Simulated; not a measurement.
# Where Pb_B puts its levels in the gap of AlBO3 (R-3c)

Wanted: the transition levels of a substitutional impurity in AlBO3 (R-3c), from a cell of 80 host atoms with 1 B taken out and 1 Pb put in.

Calculated with an electronic-structure code; place-levels on HSE06 runs: charge-transition levels and formation energies with image-charge correction and potential alignment at the atomic sites.

Most raw output is cut from this account.

## Step 1: Starting point

The cell holds 80 atoms: 16 Al, 15 B, 48 O and 1 Pb. Its edges and angles: a = 10.516 Å, b = 10.516 Å, c = 10.516 Å, α = 50.4°, β = 50.4°, γ = 50.4°. It derives from AlBO3 (space group R-3c). Nearest the centre at fractional (0.625, 0.625, 0.125): Pb63 at 0.00 Å, O26 at 1.38 Å, O45 at 1.38 Å, O80 at 1.38 Å, O79 at 2.76 Å, O68 at 2.76 Å, O67 at 2.76 Å, O28 at 2.76 Å.

Structure file:

Known beforehand: the electronic dielectric constant, (3.35, 3.35, 3.06), and the static one, (8.63, 8.63, 8.51), computed on the host (DFPT, PBEsol).

The cell's shortest repeat is 9.0 Å.

## Step 2: What was run first

Levels follow from differences of total energies between charge states, each relaxed by itself.

Each atom starts 0.05 Å or so off its site in a random direction: a symmetric start keeps its symmetry, and would miss off-centre moves and Jahn–Teller distortions. Forces are taken at one point at (¼, ¼, ¼). The cell holds 1 electron more than the neutral one, with a uniform background that keeps it neutral on the whole.

One state's input; the others differ in charge, spin, start and seed, and in occupations where the table says so.

The input, qm1.relax/input.yaml:

```yaml
crystal:
  lattice:
    - [2.23765212, 1.29190906, 4.57913253]
    - [-2.23765212, 1.29190906, 4.57913253]
    - [0.0, -2.58381811, 4.57913253]
  atoms:
    - { symbol: Al, position: [0.0, 0.0, 0.0] }
    - { symbol: Al, position: [0.5, 0.5, 0.5] }
    - { symbol: B, position: [0.25, 0.25, 0.25] }
    - { symbol: B, position: [0.75, 0.75, 0.75] }
    - { symbol: O, position: [0.25, 0.941263, 0.558737] }
    - { symbol: O, position: [0.941263, 0.558737, 0.25] }
    - { symbol: O, position: [0.441263, 0.75, 0.058737] }
    - { symbol: O, position: [0.75, 0.058737, 0.441263] }
    - { symbol: O, position: [0.058737, 0.441263, 0.75] }
    - { symbol: O, position: [0.558737, 0.25, 0.941263] }
  supercell: [2, 2, 2]
  defects: [{ substitution: { at: 62, symbol: Pb } }]
total_charge: -1
basis:
  ecutwfc: 420
  xc_grid: 2
hamiltonian:
  xc: pbesol
kpoints:
  mp_grid: { grid: [1, 1, 1], shift: [0.25, 0.25, 0.25] }
scf:
  occupations: { method: fixed }
  max_iter: 100
output:
  forces: true
  charged_corrections:
    epsilon: [3.35, 3.35, 3.06]
    static_epsilon: [8.63, 8.63, 8.51]
    defect_position: [0.625, 0.625, 0.125]
relax:
  f_tol: 0.02
  max_steps: 60
  random_displacement: { amplitude: 0.05, seed: 9466 }
checkpoint:
  write: "../qm1.relax.run"
  compress: false
  write_wavefunctions: true
  write_every: 100000
```

Launch:

```
> dft run input.yaml --threads 32 --pin off --max-ram 84787MiB --backend cuda --events-out ev --progress --plain --runs-dir out --max-vram 78GiB
```

Exact exchange opens the gap and lessens the self-interaction that spreads bound carriers; this run is a single point that starts from the saved hybrid relaxation.

The run of this state that the levels use, under HSE06:

The input, qm1.hybq/input.yaml:

```yaml
crystal:
  checkpoint: "../qm1.hrelax.run"
  host: checkpoint
total_charge: -1
basis:
  ecutwfc: 420
  xc_grid: 2
hamiltonian:
  xc: hse06
kpoints:
  mp_grid: { grid: [1, 1, 1], shift: [0.25, 0.25, 0.25] }
scf:
  occupations: { method: fixed }
  max_iter: 100
output:
  forces: true
  charged_corrections:
    epsilon: [3.35, 3.35, 3.06]
    static_epsilon: [8.63, 8.63, 8.51]
    defect_position: [0.625, 0.625, 0.125]
  eigenvalues: true
checkpoint:
  read: "../qm1.hrelax.run"
  write: "../qm1.hybq.run"
  compress: false
  write_wavefunctions: false
  write_every: 100000
```

Relaxations under PBEsol at one point at (¼, ¼, ¼); times on 1 × NVIDIA GB200 with 32 threads of Arm Neoverse V2, shared host:

| charge | moment (μB) | occupations | outcome | steps | largest displacement against the far atoms (Å) | time |
| --- | --- | --- | --- | --- | --- | --- |
| −1 | 0 | fixed | converged | 19 | 1.11 | 12 s |
| 0 | 1 | fixed | converged | 10 | 0.61 | 9.1 s |

Relaxations under HSE06 at the zone centre alone; times on 1 × NVIDIA GB200 with 32 threads of Arm Neoverse V2, shared host:

| charge | moment (μB) | occupations | outcome | steps | largest displacement against the far atoms (Å) | time |
| --- | --- | --- | --- | --- | --- | --- |
| −1 | 0 | fixed | converged | 6 | 1.11 | 20 s |
| 0 | 1 | fixed | converged | 6 | 0.60 | 33 s |

Single points under HSE06 at one point at (¼, ¼, ¼); times on 1 × NVIDIA GB200 with 32 threads of Arm Neoverse V2, shared host:

| charge | moment (μB) | occupations | outcome | time |
| --- | --- | --- | --- | --- |
| −1 | 0 | fixed | converged | 6.6 s |
| 0 | 1 | fixed | converged | 9.8 s |

Distances (Å) from Pb63 to the nearest atoms after relaxation with HSE06:

| charge | moment (μB) | 1. | 2. | 3. | 4. | 5. | 6. |
| --- | --- | --- | --- | --- | --- | --- | --- |
| −1 | 0 | O 2.05 | O 2.06 | O 2.21 | O 2.49 | O 2.51 | O 2.58 |
| 0 | 1 | O 2.00 | O 2.00 | O 2.00 | O 2.52 | O 2.52 | O 2.52 |

## Step 3: Levels against the band edges, HSE06, the zone centre alone

qm1.hyb/input.yaml, as its differences from qm1.hybq/input.yaml of step 2:

```diff
@@ -10,3 +10,3 @@
 kpoints:
-  mp_grid: { grid: [1, 1, 1], shift: [0.25, 0.25, 0.25] }
+  mp_grid: { grid: [1, 1, 1] }
 scf:
@@ -21,5 +21,6 @@
   eigenvalues: true
+  eigenstates: { localisation: true }
 checkpoint:
   read: "../qm1.hrelax.run"
-  write: "../qm1.hybq.run"
+  write: "../qm1.hyb.run"
   compress: false
```

It took 4.2 s on 1 × NVIDIA GB200 with 32 threads of Arm Neoverse V2, shared host; peak memory 1.6 GiB.

The input, levels.hyb.yaml:

```yaml
host:
  run: host.hyb.run
states: [qm1.hyb.run, q0_M1.hyb.run]
geometry_from:
  qm1.hyb.run: qm1.hrelax.run
  q0_M1.hyb.run: q0_M1.hrelax.run
  host.hyb.run: host.hrelax.run
chemical_potentials:
  B:
    energy: -156.024137
    dataset: "<sha256 of the dataset>"
  Pb:
    energy: -11910.054224
    dataset: <sha256 of the dataset>
```

Launch:

```
> dft place-levels levels.hyb.yaml -- --threads 32 --pin off --max-ram 84787MiB
```

Run time: 0.14 s. Hardware: 32 threads.

Under HSE06 the gap is 7.95 eV, (0/−1) 4.31 eV.

## Step 4: place-levels, HSE06, one point at (¼, ¼, ¼)

A charged cell interacts with its images and the background, and its potential has another zero than the host's. place-levels removes the first by a point-charge model, screened by the static dielectric constant since the ions have relaxed around the charge, and the second by comparing potentials at atoms far from the defect.

The host is a run of the defect-free crystal in the same cutoffs, grids and k-points, so that basis and sampling errors cancel in part in the differences. The host is run in a cell of 10 atoms on a matching mesh. Its band edges are searched through the zone by a band path, so the gap is smaller than, or equal to, that on the mesh. Chemical potentials are energies per atom of B (alpha-rhombohedral (B12)) and Pb (fcc), run with the same functional and cutoff.

The input, levels.hybq.yaml:

```yaml
host:
  run: host.hybq.run
states: [qm1.hybq.run, q0_M1.hybq.run]
geometry_from:
  qm1.hybq.run: qm1.hrelax.run
  q0_M1.hybq.run: q0_M1.hrelax.run
  host.hybq.run: host.hrelax.run
chemical_potentials:
  B:
    energy: -156.024137
    dataset: "<sha256 of the dataset>"
  Pb:
    energy: -11910.054224
    dataset: <sha256 of the dataset>
```

Launch:

```
> dft place-levels levels.hybq.yaml -- --threads 32 --pin off --max-ram 84787MiB
```

Wall time 0.13 s (32 threads).

Under HSE06 the gap is 7.95 eV, (0/−1) 4.32 eV; the stage before (HSE06, at other k-points) gave a gap of 7.95 eV and levels within 0.00 eV of these.

Levels between the charges placed, in eV above the valence top:

|  | gap (eV) | (0/−1) |
| --- | --- | --- |
| HSE06 | 7.95 | 4.32 |

Corrections by state:

| charge | moment (μB) | image terms and alignment (eV) | band filling (eV) | ε used | over the lowest of its charge, as the program ranks them, band filling apart (eV) |
| --- | --- | --- | --- | --- | --- |
| 0 | 1.0 | 0.000 | - | - | 0.000 |
| −1 | 0.0 | -0.252 | - | principal values (8.51, 8.63, 8.63) | 0.000 |

From the program's caveats on the states, each cut to its opening words:

- charge 0 (1 μB): its alignment with the host at atomic sites is doubtful: the mean over the far sites moves by +0.1087 eV from their farther parts to their nearer, more than [...]
- charge 0 (1 μB): its displacements don't fall off away from the defect: farther atoms stand 0.028 Å off the host's places
- charge 0 (1 μB): flagged: stability check not made
- charge −1: how wide its charge is, is not read beside other atoms or cores, and a band state would take no correction
- charge −1: the far atoms show a dipole or second moment of the defect's charge, for which the correction takes or leaves out 0.244 eV: further moments aren't read, and [...]
- charge −1: its displacements don't fall off away from the defect: farther atoms stand 0.047 Å off the host's places

Chemical potentials of the elements' reference phases, run alike. Formation energies (elemental references), with the Fermi level at the valence top and at the conduction bottom (gap 7.95 eV):

| charge | at valence top (eV) | at conduction bottom (eV) | correction included (eV) |
| --- | --- | --- | --- |
| 0 | 10.93 | 10.93 | 0.00 |
| −1 | 15.25 | 7.30 | -0.25 |

```csv
Fermi level (eV),lowest formation energy (eV)
0.00,10.93
0.72,10.93
1.44,10.93
2.17,10.93
2.89,10.93
3.61,10.93
4.34,10.91
5.06,10.18
5.78,9.46
6.50,8.74
7.23,8.02
7.95,7.30
```

## Step 5: Levels against the band edges, PBE0 form with 0.308 exact exchange

PBE0 form with 0.308 exact exchange on the same structure is run to see how far the result rests on the functional.

qm1.hyb2/input.yaml, as its differences from qm1.hyb/input.yaml of step 3:

```diff
@@ -8,3 +8,3 @@
 hamiltonian:
-  xc: hse06
+  xc: { preset: pbe0, exx: 0.308 }
 kpoints:
@@ -21,6 +21,5 @@
   eigenvalues: true
-  eigenstates: { localisation: true }
 checkpoint:
   read: "../qm1.hrelax.run"
-  write: "../qm1.hyb.run"
+  write: "../qm1.hyb2.run"
   compress: false
```

Wall time 4.1 s (1 × NVIDIA GB200 with 32 threads); peak memory 1.7 GiB; 13 s of CPU time.

The input, levels.hyb2.yaml:

```yaml
host:
  run: host.hyb2.run
states: [qm1.hyb2.run, q0_M1.hyb2.run]
geometry_from:
  qm1.hyb2.run: qm1.hrelax.run
  q0_M1.hyb2.run: q0_M1.hrelax.run
  host.hyb2.run: host.hrelax.run
```

Launch:

```
> dft place-levels levels.hyb2.yaml -- --threads 32 --pin off --max-ram 84787MiB
```

It took 0.14 s on 32 threads.

Under PBE0 form with 0.308 exact exchange the gap is 9.38 eV, (0/−1) 5.13 eV; the stage before (HSE06, at other k-points) gave a gap of 7.95 eV and levels within 0.81 eV of these.

## Step 6: Cost and result

Levels between neighbouring charges, in eV above each run's own valence top:

|  | gap (eV) | (0/−1) | GPU time a state at this stage (restarts are quicker than cold starts) |
| --- | --- | --- | --- |
| HSE06, zone centre alone | 7.95 | 4.31 | 7.2 s |
| HSE06, (¼, ¼, ¼) | 7.95 | 4.32 | 8.2 s |
| PBE0 form with 0.308 exact exchange on HSE06 structures, zone centre alone | 9.38 | 5.13 | 5.2 s |

## Step 7: Results

| Item | Value |
| --- | --- |
| gap of the host | 7.95 eV (HSE06) |
| level (0/minus 1) | 4.32 eV above the valence top |
| lowest of the charges placed, just above the valence top (0.02 eV) | 0 |
| lowest of the charges placed, just below the conduction bottom (0.02 eV) | −1 |
| lowest formation energy at mid-gap of the charges run, elemental references | 10.93 eV |

Of the charges placed (−1 and 0), the lowest changes at 4.32 eV (0/−1) above the valence top, in a gap of 7.95 eV. Charges above 0 and below −1 were not placed, so these runs say nothing of levels that involve them. States placed: 0 at 1 μB; −1 at 0 μB. Other spin states or structures, where not listed, weren't placed. Pb is taken at its element; compounds, which aren't counted here, bound the chemical potentials and would shift these formation energies. The program doubts the alignment of potentials for at least one state, a sign that the cell is small. Keep in mind: one k-point off the zone centre stands for the whole zone; the images are only 9.0 Å apart; where a gas molecule sets a chemical potential or the host's formation energy, its binding is uncorrected; spin–orbit coupling, which can matter with heavy atoms, is left out.

[Logs are printed without paths, hosts, clocks, repeated set-up lines and the standing remarks that a program may print on its own settings, such as how far it seeks lower states.]

[Hosts, paths, dates, database ids (printed as entryN), source tags and the programs' standing remarks are cut or masked in the printed files.]

[Where a table of states has a column of steps, it counts the stored structures, which are thinned; the runs took as many ionic steps or more.]

[A defect's name tells the site on which it was built; relaxed atoms can leave that site.]

[For some hosts the program warned that the k-mesh of the response run may be too coarse for force constants and the static dielectric constant; such warnings are not shown here.]
